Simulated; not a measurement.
# EuGe3Ir: which magnetic order is lowest

A self-consistent run ends on one state, which hangs on the start. Several orders of EuGe3Ir are therefore started and their energies compared.

Main program and level: unnamed code; PBE with U = 6 eV on Eu f; plane-wave spin-polarised DFT, collinear, PAW, self-consistent single point; PAW set soft_1.

In doubt: couplings from runs with rigid moments are approximate, which bears on exchange couplings and what follows from them.

## (1) Set-up

It takes space group I4mm (No. 107, tetragonal). The conventional cell has a = 4.472 Å, b = 4.472 Å, c = 10.135 Å, α = 90.00°, β = 90.00°, γ = 90.00°. Eu has 12 Ge at 3.28 to 3.42 Å and 5 Ir at 3.52 Å nearest. Ge has 2 Ir at 2.47 Å and 6 Ge at 2.77 to 3.16 Å and 4 Eu at 3.34 to 3.42 Å nearest. Nearest to Ge lie 1 Ir at 2.40 Å and 4 Ge at 2.77 Å and 4 Eu at 3.28 Å. Nearest to Ir lie 5 Ge at 2.40 to 2.47 Å and 5 Eu at 3.52 Å. Farther neighbours are not listed.

## (2) Start 1: ferro +

The density is converged from the given moments; the state reached depends on that start.

All moments start parallel, the simplest order.

The input, input.yaml:

```yaml
crystal:
  lattice:
    - [-2.236154, 2.236154, 5.067373]
    - [2.236154, -2.236154, 5.067373]
    - [2.236154, 2.236154, -5.067373]
  atoms:
    - { symbol: Eu, position: [0.000351, 0.000351, 0.0], spin: 7.0 }
    - { symbol: Ge, position: [0.245076, 0.745076, 0.5] }
    - { symbol: Ge, position: [0.745076, 0.245076, 0.5] }
    - { symbol: Ge, position: [0.584381, 0.584381, 0.0] }
    - { symbol: Ir, position: [0.347716, 0.347716, 0.0] }
magnetization:
  spin_polarized: true
kpoints:
  mp_grid: { grid: [10, 10, 10] }
hamiltonian:
  xc: pbe
  hubbard:
    sites: [{ species: Eu, l: f, u_eff: 6.0 }]
    projectors: ortho-atomic
  pseudopotentials: { kind: paw, paw: { folder: soft_1 } }
scf:
  occupations: { method: fermi_dirac, width: 0.05 }
  lower_state_search: "off"
checkpoint:
  write: ground.run
  compress: false
  write_wavefunctions: false
  write_every: 100000
```

Started as:

```sh
> dft run input.yaml --threads 4 --pin off --max-ram 8192MiB --backend cpu --events-out ev --progress --plain --runs-dir out
```

Numbers of over 12 decimals in the logs are rounded to 6 here.

The program printed:

```text
Engine: dft, aarch64-unknown-linux-gnu
Pseudopotentials: kind: paw
Pseudopotential: Eu, paw, valence charge 17, recommended cutoff 420 eV (normal), soft_1/Eu.paw
Pseudopotential: Ge, paw, valence charge 14, recommended cutoff 420 eV (normal), soft_1/Ge.paw
Pseudopotential: Ir, paw, valence charge 17, recommended cutoff 420 eV (normal), soft_1/Ir.paw
Functional definition: PBE
  parameter kappa = 0.804
  parameter beta = 0.066725
  exchange = pbe_x(kappa = kappa, mu = beta*pi^2/3)
  correlation = pbe_c(beta = beta)
Crystal: 5 atoms, lattice volume = 101.355 Å³
Basis set: ecut = 420 eV, 1985 PW (Γ)
Bands: 50, of which v1, the nominal top of the filled ones, is band 38 counted from 1 (37 counted from 0)
Symmetry: 8 space group operations
Space group: I4mm (ITA 107), of the structure as read, at distance tolerance 4.7e-5 Å
Magnetic group: BNS 107.227 (UNI 887), of the structure as read, at distance tolerance 4.7e-5 Å
k-points: 102 of 1000 (time reversal used)
Non-local potential: Eu, projectors of the file, l = 0: 3, l = 1: 2, l = 2: 2, l = 3: 3
Non-local potential: Ge, projectors of the file, l = 0: 2, l = 1: 2, l = 2: 3, l = 3: 1
Non-local potential: Ir, projectors of the file, l = 0: 3, l = 1: 2, l = 2: 2, l = 3: 1
PAW form: soft (Blöchl's): semilocal exchange-correlation on the pseudo side does not see the compensation charge
PAW one-centre angular grid: Eu, 590 points (default); XC on 64 Gauss nodes
PAW one-centre angular grid: Ge, 590 points (default); XC on 64 Gauss nodes
PAW one-centre angular grid: Ir, 590 points (default); XC on 64 Gauss nodes
Initial density: superposition of atomic densities (chi_scale 0.1, normalization cell)
Starting moments: Σ|m| = 7 μB on 1 of 5 sites
Initial wavefunctions: pseudopotential atomic-orbital guess
Functional: x = pbe(κ = 0.804, μ = 0.219515), c = pbe(β = 0.066725)
SCF iter   1: F=—  HF=-33589.716107 eV  |F-HF|=—  |Δ(HF+E_count)|=         —  Δρ=1.83e-1 (↑1.83e-1 ↓1.36e-1)  dr2=4.48e0  dr2_m=2.33e1  M=7.216 μB ∫|m|=7.447 μB  β_m=1.00  ethr=3.10e-3  ⟨swp⟩=6.2  Hψ=34986  notcnv=0  defer=6
preconditioner: auto → Kerker (q_TF=auto, 2.600 Å⁻¹)  [metal: Δε(μ)=0.005 eV  Ē_g=18.209 eV  σ=0.050 eV  W_gap=0.02  n_scr=32 (ndim 8)  ℏωp=30.0 eV  f_vac=0.000  D(μ)=1.71/eV (n_scr^D=10)]
spin=Collinear: Kerker preconditioning applied to the charge; magnetization (m = ρ↑ − ρ↓) channel mixes plain (no charge-response kernel on spin).
SCF iter   2: F=—  HF=-33583.669563 eV  |F-HF|=—  |Δ(HF+E_count)|=    6.05e0  Δρ=3.45e-2 (↑3.45e-2 ↓1.66e-2)  dr2=1.51e0  dr2_m=4.11e-1  M=7.042 μB ∫|m|=7.274 μB  β_m=1.00  ethr=3.10e-3  ⟨swp⟩=2.9  Hψ=24352  notcnv=0  defer=961
SCF iter   3: F=—  HF=-33585.727882 eV  |F-HF|=—  |Δ(HF+E_count)|=    2.06e0  Δρ=8.61e-3 (↑8.61e-3 ↓7.30e-3)  dr2=2.77e-1  dr2_m=3.76e-3  M=6.992 μB ∫|m|=7.208 μB  β_m=1.00  ethr=1.99e-3  ⟨swp⟩=3.2  Hψ=16816  notcnv=0  defer=970
SCF iter   4: F=—  HF=-33588.146742 eV  |F-HF|=—  |Δ(HF+E_count)|=    2.42e0  Δρ=4.06e-3 (↑4.06e-3 ↓3.80e-3)  dr2=4.52e-2  dr2_m=5.10e-3  M=6.978 μB ∫|m|=7.176 μB  β_m=0.30  ethr=3.64e-4  ⟨swp⟩=3.3  Hψ=20346  notcnv=0  defer=875
SCF iter   5: F=—  HF=-33589.972384 eV  |F-HF|=—  |Δ(HF+E_count)|=    1.83e0  Δρ=4.04e-3 (↑2.10e-3 ↓4.04e-3)  dr2=1.67e-2  dr2_m=6.23e-3  M=6.981 μB ∫|m|=7.167 μB  β_m=0.30  ethr=5.95e-5  ⟨swp⟩=2.6  Hψ=20089  notcnv=0  defer=868
Mixer restart at iter 5: flushing history
spin-set hold released at iteration 5 (site moments contracting): the magnetisation degrees of freedom join the quasi-Newton model from the next iteration; the mixer history was flushed
SCF iter   6: F=—  HF=-33590.560215 eV  |F-HF|=—  |Δ(HF+E_count)|=   5.88e-1  Δρ=3.86e-3 (↑2.77e-3 ↓3.86e-3)  dr2=6.01e-3  dr2_m=9.16e-3  M=6.975 μB ∫|m|=7.158 μB  β_m=0.60  ethr=2.19e-5  ⟨swp⟩=2.5  Hψ=19458  notcnv=0  defer=865
SCF iter   7: F=—  HF=-33591.282411 eV  |F-HF|=—  |Δ(HF+E_count)|=   7.22e-1  Δρ=1.47e-3 (↑1.09e-3 ↓1.47e-3)  dr2=1.08e-3  dr2_m=1.38e-3  M=6.973 μB ∫|m|=7.150 μB  β_m=0.65  ethr=7.90e-6  ⟨swp⟩=3.5  Hψ=24383  notcnv=0  defer=865
SCF iter   8: F=—  HF=-33591.287247 eV  |F-HF|=—  |Δ(HF+E_count)|=   4.84e-3  Δρ=1.47e-3 (↑1.47e-3 ↓4.80e-4)  dr2=1.57e-3  dr2_m=7.93e-4  M=6.969 μB ∫|m|=7.146 μB  β_m=0.72  ethr=1.42e-6  ⟨swp⟩=2.2  Hψ=17338  notcnv=0  defer=865
SCF iter   9: F=—  HF=-33591.287100 eV  |F-HF|=—  |Δ(HF+E_count)|=   1.47e-4  Δρ=2.37e-4 (↑2.00e-4 ↓2.37e-4)  dr2=2.35e-4  dr2_m=5.25e-6  M=6.973 μB ∫|m|=7.151 μB  β_m=0.69  ethr=1.42e-6  ⟨swp⟩=2.1  Hψ=15862  notcnv=0  defer=861
SCF iter  10: F=—  HF=-33591.287045 eV  |F-HF|=—  |Δ(HF+E_count)|=   5.50e-5  Δρ=1.04e-4 (↑9.26e-5 ↓1.04e-4)  dr2=8.35e-5  dr2_m=1.23e-6  M=6.972 μB ∫|m|=7.151 μB  β_m=0.67  ethr=3.09e-7  ⟨swp⟩=2.7  Hψ=17023  notcnv=0  defer=861
SCF iter  11: F=—  HF=-33591.287042 eV  |F-HF|=—  |Δ(HF+E_count)|=   2.77e-6  Δρ=5.49e-5 (↑5.04e-5 ↓5.49e-5)  dr2=2.20e-5  dr2_m=1.62e-7  M=6.972 μB ∫|m|=7.151 μB  β_m=0.84  ethr=1.10e-7  ⟨swp⟩=2.2  Hψ=16095  notcnv=0  defer=861
SCF iter  12: F=—  HF=-33591.287044 eV  |F-HF|=—  |Δ(HF+E_count)|=   1.53e-6  Δρ=2.05e-5 (↑1.86e-5 ↓2.05e-5)  dr2=2.63e-6  dr2_m=3.43e-8  M=6.973 μB ∫|m|=7.152 μB  β_m=0.81  ethr=2.90e-8  ⟨swp⟩=2.3  Hψ=14119  notcnv=0  defer=861
SCF iter  13: F=—  HF=-33591.287044 eV  |F-HF|=—  |Δ(HF+E_count)|=   1.14e-7  Δρ=6.65e-6 (↑6.52e-6 ↓6.65e-6)  dr2=3.18e-7  dr2_m=1.54e-9  M=6.973 μB ∫|m|=7.152 μB  β_m=0.77  ethr=3.46e-9  ⟨swp⟩=2.1  Hψ=16442  notcnv=0  defer=861
SCF iter  14: F=-33591.287044 eV  HF=-33591.287044 eV  |F-HF|=1.02e-8  |Δ(HF+E_count)|=   2.42e-8  Δρ=3.88e-6 (↑2.63e-6 ↓3.88e-6)  dr2=4.62e-8  dr2_m=1.81e-9  M=6.973 μB ∫|m|=7.152 μB  ethr=1.32e-10  ⟨swp⟩=12.4  Hψ=42585  notcnv=0
SCF 1 converged in 14 iterations: F = -33591.287044 eV  dr2 = 4.62e-8
  greatest PAW one-centre occupation: 1.000 electrons in one spin orbital (limit 2), on the Eu atom at site 0 (counted from 0), in its partial waves of l = 0
SCF converged after 14 iterations
Magnetization: 6.9727 μB (41.4863 up, 34.5137 down)
Absolute magnetization: 7.1495 μB (∫|ρ↑−ρ↓|, with the PAW one-centre terms)
Spin contamination: 0.0666 ħ² per cell (⟨S²⟩ above its minimum at these occupations)
Per-site moments (μB) at R_I (Å): [(6.905226, 1.350963), (-0.010578, 1.017334), (-0.010578, 1.017334), (-0.00801598, 0.989398), (-0.030490, 0.989398)]
Free energy (F): -33591.287044 eV
Harris-Foulkes:  -33591.287044 eV  (|F-HF|=1.02e-8)
Internal energy: -33591.273568 eV  (E = F + TS)
E sigma→0 (E₀):  -33591.280306 eV
Entropy (-TS):   -0.013476 eV (-2.695 meV/atom)
Fermi energy:    13.169383 eV
--- Per-component energies (eV) ---
  E_band       = -501.680697
  E_kinetic    = 1113.341519
  E_local      = -9531.641428  (includes V_loc(G=0)·N_el)
  E_nonlocal   = 1520.020738
  E_hartree    = 4271.610293
  E_xc         = -593.636487
  E_vxc        = -625.518918  (∫ρ·V_xc dr)
  E_hubbard    = 0.230845  (on-site DFT+U / exact-exchange correction)
  E_vhub       = -20.372643  (the Hubbard potential's part of the band-sum identity)
  E_paw        = -21770.637666  (= ΣΔE_a)
  E_vpaw       = -1500.737920  (= ΣTr[D̂ρ^β])
  E_aug_tail   = 0.000416  (compensation charges beyond the density's cutoff)
  E_ewald      = -8600.561797
  E_smearing   = -0.013476  (= −TS)
  E_closure    = -0.000000  (closes the sum)
  Σ components = -33591.287044   (vs F -33591.287044, Δ=0.00e0)
Occupation matrices written to <dir>
```

It took 48 s on 4 threads of Arm Neoverse V1, shared host; peak memory 1.1 GiB; 3.1 min of CPU time.

Reading the cycles: dr2 is the Hartree energy of the density residual (eV), the measure of convergence; HF is the Harris–Foulkes estimate of the energy, which meets the free energy F at convergence.

Site moment by atom:

```
atom  site moment (μB)
 Eu1              6.91
 Ge2             -0.01
 Ge3             -0.01
 Ge4             -0.01
 Ir5             -0.03
```

The run ends ferromagnetic, with moments up to 6.91 μB.

## (3) Run 2 (antiferro q=(0,0,1/2) +−)

Wavevectors q are in fractions of the reciprocal vectors of the first cell as typed.

Opposed moments come next; the k mesh has the same density, so that energies compare.

This order needs a doubled cell of 10 atoms.

input.yaml, the sections that differ from step 2:

```yaml
crystal:
  lattice:
    - [-2.236154, 2.236154, 5.067373]
    - [2.236154, -2.236154, 5.067373]
    - [4.472308, 4.472308, -10.134746]
  atoms:
    - { symbol: Eu, position: [0.000351, 0.000351, 0.0], spin: 7.0 }
    - { symbol: Eu, position: [0.000351, 0.000351, 0.5], spin: -7.0 }
    - { symbol: Ge, position: [0.245076, 0.745076, 0.25] }
    - { symbol: Ge, position: [0.245076, 0.745076, 0.75] }
    - { symbol: Ge, position: [0.745076, 0.245076, 0.25] }
    - { symbol: Ge, position: [0.745076, 0.245076, 0.75] }
    - { symbol: Ge, position: [0.584381, 0.584381, 0.0] }
    - { symbol: Ge, position: [0.584381, 0.584381, 0.5] }
    - { symbol: Ir, position: [0.347716, 0.347716, 0.0] }
    - { symbol: Ir, position: [0.347716, 0.347716, 0.5] }
kpoints:
  mp_grid: { grid: [10, 10, 5] }
# magnetization, hamiltonian, scf, checkpoint: as in step 2
```

The program printed:

```text
[...]
Crystal: 10 atoms, lattice volume = 202.711 Å³
Basis set: ecut = 420 eV, 3943 PW (Γ)
Bands: 100, of which v1, the nominal top of the filled ones, is band 76 counted from 1 (75 counted from 0)
Symmetry: 4 space group operations
[...]
k-points: 93 of 500 (time reversal used)
[...]
Starting moments: Σ|m| = 14 μB on 2 of 10 sites
Starting magnetic order: antiferromagnet; a translation exchanges its spin sublattices: spin-degenerate at every k-point
[...]
SCF iter   1: F=—  HF=-67179.522528 eV  |F-HF|=—  |Δ(HF+E_count)|=         —  Δρ=1.61e-1 (↑1.61e-1 ↓1.61e-1)  dr2=8.97e0  dr2_m=4.67e1  M=0.000 μB ∫|m|=14.846 μB  β_m=1.00  ethr=3.10e-3  ⟨swp⟩=5.8  Hψ=32188  notcnv=0  defer=56
[...]
SCF iter  15: F=-67182.577648 eV  HF=-67182.577648 eV  |F-HF|=9.88e-9  |Δ(HF+E_count)|=   2.26e-8  Δρ=1.21e-6 (↑1.21e-6 ↓1.21e-6)  dr2=9.93e-9  dr2_m=1.47e-9  M=0.000 μB ∫|m|=14.276 μB  ethr=6.58e-11  ⟨swp⟩=12.8  Hψ=43247  notcnv=0
SCF 1 converged in 15 iterations: F = -67182.577648 eV  dr2 = 9.93e-9
[...]
SCF converged after 15 iterations
Magnetization: 0.0000 μB (76.0000 up, 76.0000 down)
Absolute magnetization: 14.2797 μB (∫|ρ↑−ρ↓|, with the PAW one-centre terms)
[...]
Per-site moments (μB) at R_I (Å): [(6.911932, 1.350963), (-6.911932, 1.350963), (-3.1475075756409583e-16, 1.017334), (9.815720944137575e-17, 1.017334), (1.345808824021672e-16, 1.017334), (-1.7974558356836874e-16, 1.017334), (0.00158893, 0.989398), (-0.00158893, 0.989398), (-0.0089765, 0.989398), (0.0089765, 0.989398)]
Free energy (F): -67182.577648 eV
[...]
Internal energy: -67182.550747 eV  (E = F + TS)
E sigma→0 (E₀):  -67182.564198 eV
Entropy (-TS):   -0.026901 eV (-2.690 meV/atom)
Fermi energy:    13.171080 eV
[...]
Occupation matrices written to <dir>
```

Wall time 98 s (4 threads); peak memory 2.8 GiB.

Site moment by atom:

```
atom  site moment (μB)
 Eu1              6.91
 Eu2             -6.91
 Ge3              0.00
 Ge4              0.00
 Ge5              0.00
 Ge6              0.00
 Ge7              0.00
 Ge8              0.00
 Ir9             -0.01
Ir10              0.01
```

The run ends antiferromagnetic, with moments up to 6.91 μB, 0.356 meV an atom below the first run in free energy.

## (4) Order 3, typed as antiferro q=(1/2,1/2,1/2) +−

The density is converged from the given moments; the state reached depends on that start.

This order needs a doubled cell of 10 atoms.

This run holds the same structure in another cell (a 5.973 → 11.946 Å, b 5.973 → 10.135 Å, c 11.946 → 4.472 Å, α 136.0 → 90.0°, β 136.0 → 68.0°, γ 63.9 → 32.0°).

input.yaml, the sections that differ from step 3:

```yaml
crystal:
  lattice:
    - [-4.472308, 4.472308, 10.134746]
    - [0.0, 0.0, 10.134746]
    - [0.0, 4.472308, 0.0]
  atoms:
    - { symbol: Eu, position: [0.0, 0.000351, 0.0], spin: 7.0 }
    - { symbol: Eu, position: [0.5, 0.000351, 0.0], spin: -7.0 }
    - { symbol: Ge, position: [0.5, 0.745076, 0.5] }
    - { symbol: Ge, position: [0.0, 0.745076, 0.5] }
    - { symbol: Ge, position: [0.0, 0.245076, 0.5] }
    - { symbol: Ge, position: [0.5, 0.245076, 0.5] }
    - { symbol: Ge, position: [0.0, 0.584381, 0.0] }
    - { symbol: Ge, position: [0.5, 0.584381, 0.0] }
    - { symbol: Ir, position: [0.0, 0.347716, 0.0] }
    - { symbol: Ir, position: [0.5, 0.347716, 0.0] }
kpoints:
  mp_grid: { grid: [5, 10, 10] }
# magnetization, hamiltonian, scf, checkpoint: as in step 3
```

The program printed:

```text
[...]
Free energy (F): -67182.579714 eV
[...]
Internal energy: -67182.552928 eV  (E = F + TS)
E sigma→0 (E₀):  -67182.566321 eV
Entropy (-TS):   -0.026785 eV (-2.679 meV/atom)
Fermi energy:    13.167598 eV
[...]
Occupation matrices written to <dir>
[key lines of the parts left out:]
SCF converged after 15 iterations
Magnetization: 0.0000 μB (76.0000 up, 76.0000 down)
```

Wall time 81 s (4 threads); peak memory 2.1 GiB; 5.3 min of CPU time.

Site moment by atom:

```
atom  site moment (μB)
 Eu1              6.91
 Eu2             -6.91
 Ge3             -0.01
 Ge4              0.01
 Ge5             -0.01
 Ge6              0.01
 Ge7              0.01
 Ge8             -0.01
 Ir9              0.00
Ir10              0.00
```

The run ends antiferromagnetic, with moments up to 6.91 μB, 0.563 meV an atom below the first run in free energy.

## (5) Start 4: antiferro q=(0,1/2,0) +−

This order needs a doubled cell of 10 atoms.

This run holds the same structure in another cell (a 11.946 → 5.973 Å, b 10.135 → 11.946 Å, c 4.472 → 5.973 Å, α 90.0 → 136.0°, β 68.0 → 136.0°, γ 32.0 → 63.9°).

input.yaml, the sections that differ from step 4:

```yaml
crystal:
  lattice:
    - [-2.236154, 2.236154, 5.067373]
    - [4.472308, -4.472308, 10.134746]
    - [2.236154, 2.236154, -5.067373]
  atoms:
    - { symbol: Eu, position: [0.000351, 0.0001755, 0.0], spin: 7.0 }
    - { symbol: Eu, position: [0.000351, 0.5001755, 0.0], spin: -7.0 }
    - { symbol: Ge, position: [0.245076, 0.372538, 0.5] }
    - { symbol: Ge, position: [0.245076, 0.872538, 0.5] }
    - { symbol: Ge, position: [0.745076, 0.122538, 0.5] }
    - { symbol: Ge, position: [0.745076, 0.622538, 0.5] }
    - { symbol: Ge, position: [0.584381, 0.2921905, 0.0] }
    - { symbol: Ge, position: [0.584381, 0.7921905, 0.0] }
    - { symbol: Ir, position: [0.347716, 0.173858, 0.0] }
    - { symbol: Ir, position: [0.347716, 0.673858, 0.0] }
kpoints:
  mp_grid: { grid: [10, 5, 10] }
# magnetization, hamiltonian, scf, checkpoint: as in step 4
```

The program printed:

```text
[...]
Crystal: 10 atoms, lattice volume = 202.711 Å³
Basis set: ecut = 420 eV, 3953 PW (Γ)
Bands: 100, of which v1, the nominal top of the filled ones, is band 76 counted from 1 (75 counted from 0)
Symmetry: 2 space group operations
[...]
k-points: 141 of 500 (time reversal used)
[...]
Starting moments: Σ|m| = 14 μB on 2 of 10 sites
[...]
Free energy (F): -67182.579907 eV
[...]
Internal energy: -67182.552935 eV  (E = F + TS)
E sigma→0 (E₀):  -67182.566421 eV
Entropy (-TS):   -0.026972 eV (-2.697 meV/atom)
Fermi energy:    13.171970 eV
[...]
Occupation matrices written to <dir>
[key lines of the parts left out:]
SCF converged after 15 iterations
Magnetization: 0.0000 μB (76.0000 up, 76.0000 down)
```

Elapsed: 2.9 min, on 4 threads; peak memory 3.9 GiB.

The run ends antiferromagnetic, with moments up to 6.91 μB, 0.582 meV an atom below the first run in free energy.

## (6) Ranking

Lowest of the starts tried; no proof of the ground state. Ranking, by row:

```
                 typed order        final state  order kept  energy over the lowest (meV an atom)  energy (meV a magnetic atom)  largest moment (μB)  net moment (μB a cell)  atoms
    antiferro q=(0,1/2,0) +-  antiferromagnetic         yes                                     0                             0                6.912                       0     10
antiferro q=(1/2,1/2,1/2) +-  antiferromagnetic         yes                                 0.019                         0.097                6.911                       0     10
    antiferro q=(0,0,1/2) +-  antiferromagnetic         yes                                 0.226                          1.13                6.912                       0     10
                     ferro +      ferromagnetic         yes                                 0.582                          2.91                6.905                   6.973      5
```

## (7) Do the couplings give these energies?

Couplings from a run on the lowest state (rigid moments), the nearest shells, then any above a tenth of the largest J:

```
 pair  distance (Å)  mean J (meV)  range within the shell (meV)
Eu–Eu          4.47      -0.00192                         0.035
Eu–Eu          5.97       -0.0439                             0
Eu–Eu          6.32        -0.133                             0
Eu–Eu          8.70       -0.0535                             0
Eu–Eu          8.94       0.00249                             0
Eu–Eu         10.00       -0.0105                             0
Eu–Eu         10.13       0.00912                             0
Eu–Eu         10.76       -0.0237                             0
```

With E = −Σ J e·e over ordered pairs, summed pair by pair out to 11.08 Å, the orders cost (meV a magnetic atom):

```
                 typed order  self-consistent  from the couplings
    antiferro q=(0,1/2,0) +-              0.0                 0.0
antiferro q=(1/2,1/2,1/2) +-              0.1                -0.2
    antiferro q=(0,0,1/2) +-              1.1                 1.0
                     ferro +              2.9                 2.6
```

## (8) Outcome

| Quantity | Value |
| --- | --- |
| lowest state found | antiferromagnetic (typed antiferro q=(0,1/2,0) +−) |
| largest site moment in that state | 6.91 μB |
| net moment a cell in that state | 0 μB |
| next state | antiferromagnetic, 0.0968 meV a magnetic atom higher |

**Reading.** Of the runs that finished, the antiferromagnetic state from the start «antiferro q=(0,1/2,0) +−» lies lowest, with moments up to 6.91 μB, 0.097 meV a magnetic atom below the next, another antiferromagnetic state. The two lowest states lie so close that the mesh, the functional or spin–orbit coupling could swap them. The moments on Eu change by no more than 1 % between the orders, so they keep their size. A coupling run on the lowest state with moments reads a negative rotation (-0.73 meV a cell at q = (0.10, 0.40, -0.10) of its cell, a point of a coarse mesh), so another order, collinear or not, may lie lower; for orders in the ranking the self-consistent energies outweigh this reading. The couplings rank the orders otherwise than the self-consistent runs; why was not tested. These are free energies at a smearing of 0.05 eV; extrapolated to zero width the step to the next state is 0.0501 meV a magnetic atom.

To bear in mind: Only free energies at a smearing of 0.05 eV are compared; with states at the Fermi level the differences shift at zero width. Only 4 distinct collinear end states were compared; further patterns, canted and longer-period orders are not in the ranking. The cell is a computed entry of a database, at its computed volume; whether it is the phase that this substance takes at low temperature was not checked, so the results belong to this structure alone. The program's own search for lower states was off in the run that this rests on. The 4f shell is half filled, so it carries no orbital moment to first order.

[Logs and program files are shortened in this print: banners, set-up blocks, solver, clock and traceback lines can be left out without a mark of their own.]

[Logs are printed without paths, hosts, clocks, repeated set-up lines and the standing remarks that a program may print on its own settings, such as how far it seeks lower states.]

[Hosts, paths, dates, database ids (printed as entryN), source tags and the programs' standing remarks are cut or masked in the printed files.]

[Where a cell is said to come from a database of computed structures, the database is the Materials Project.]
